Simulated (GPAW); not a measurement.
Entries from a set of simulations; values are calculated unless marked as measured.

CaO (Lime): optical spectrum from first principles. Symmetry: Fm-3m, No. 225, cubic system. Conventional cell: a = 4.813 Å, b = 4.813 Å, c = 4.813 Å, α = 90.00°, β = 90.00°, γ = 90.00°. Ca has 6 O at 2.41 Å nearest. Nearest to O lie 6 Ca at 2.41 Å. Farther neighbours and most contacts between anions are not listed. The calculation used DFT, PBE, plane-wave PAW (GPAW data sets), scalar-relativistic, RPA, optical limit (and 2 further levels or steps) in GPAW 26.7.0, with response mesh 12×12×12, line width 0.15 eV, local field cutoff 50 eV, cutoff 500 eV, RPA kernel in one of its runs. The electronic dielectric constant ε∞, mean over x, y and z (by symmetry where fewer were run) (RPA) is 3.61 and the main peak of Im epsilon, first axis is 9.46 eV. It took 3 runs, 38 s in all on 1 thread of Arm Neoverse V1, shared host (the runs of this entry). At this level (PBE, RPA) CaO has ε∞ = 3.61 and n = 1.91 at 1550 nm, and Im ε peaks at 9.5 eV. On the mesh the gap is 3.69 eV and the least direct gap 4.07 eV, so on this mesh the band edges lie at different points. In this version of GPAW the matrix elements of the optical limit are incomplete, which can lower ε − 1 by up to a tenth where first-row anions or d states rule, and shift it by more in d metals. Excitons and phonon-assisted transitions are missing; PBE gaps are as a rule too small, which pulls the onset down and ε∞ up. Distinct maxima of Im ε, read by a parabola through the highest points, lie at 8.53 eV (5.1) and 9.46 eV (6.2).

```
Ca O
1.0
     0.00000    2.40650    2.40650
     2.40650    0.00000    2.40650
     2.40650    2.40650    0.00000
Ca O
1 1
Direct
  0.00000 0.00000 0.00000
  0.50000 0.50000 0.50000
```

[Machine, clock and banner lines and Python warnings are left out of the logs.]

[Logs are printed without paths, hosts, clocks, repeated set-up lines and the standing remarks that a program may print on its own settings, such as how far it seeks lower states.]

[Hosts, paths, dates, database ids (printed as entryN), source tags and the programs' standing remarks are cut or masked in the printed files.]
